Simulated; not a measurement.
Computed results, one entry a study.

```
SnS (F-43m): from the cell to its phonons
1.0
     0.00000    3.20930    3.20930
     3.20930    0.00000    3.20930
     3.20930    3.20930    0.00000
Sn S
1 1
Direct
  0.00000 0.00000 0.00000
  0.75000 0.75000 0.75000
# method: DFT PBEsol, scalar-relativistic, plane waves, PAW; PAW set soft_1
# program: unnamed code
# settings of one run: cutoff 420 eV, 12×12×12 k-mesh, 4×4×4 q-mesh, Methfessel-Paxton occupations, smearing width 0.2 eV, PAW set soft 1
# cost: 6 runs, 8.3 min in all on 4 threads of Arm Neoverse V1, shared host (the runs of this entry)
# notes: The program’s warnings: eigensolver not converged, phonon interpolation lacks quadrupole term and vibrations at or below zero. Where the functional closes the gap at Γ, the partly filled states at that one point of a Γ-centred mesh soften the zone-centre modes by up to a few per cent. With no gap, or one that is small against the smearing, the frequencies hang on the k mesh and the smearing, most of all near Kohn anomalies. A semilocal functional can close a gap that the real compound would have, so the metallic treatment may be an artefact of the level. Spin-orbit coupling is left out, which can matter for the heavy elements here. [rest of the remark cut]
# space group after relaxation (within 0.01 Å): F-43m
# volume per atom: 33.1 Å³
# electronic character: no gap on this mesh
# highest optical mode at the zone centre (no LO-TO term): 153 cm⁻¹
# lowest optical zone-centre mode: 153 cm⁻¹
# lowest mode on the q mesh (acoustic modes at Γ apart): -120 cm⁻¹
# highest frequency on the path or at a solved wavevector: 200 cm⁻¹
# imaginary modes on the 4×4×4 q mesh: yes
```

[Logs are printed without paths, hosts, clocks, repeated set-up lines and the standing remarks that a program may print on its own settings, such as how far it seeks lower states.]

[Hosts, paths, dates, database ids (printed as entryN), source tags and the programs' standing remarks are cut or masked in the printed files.]
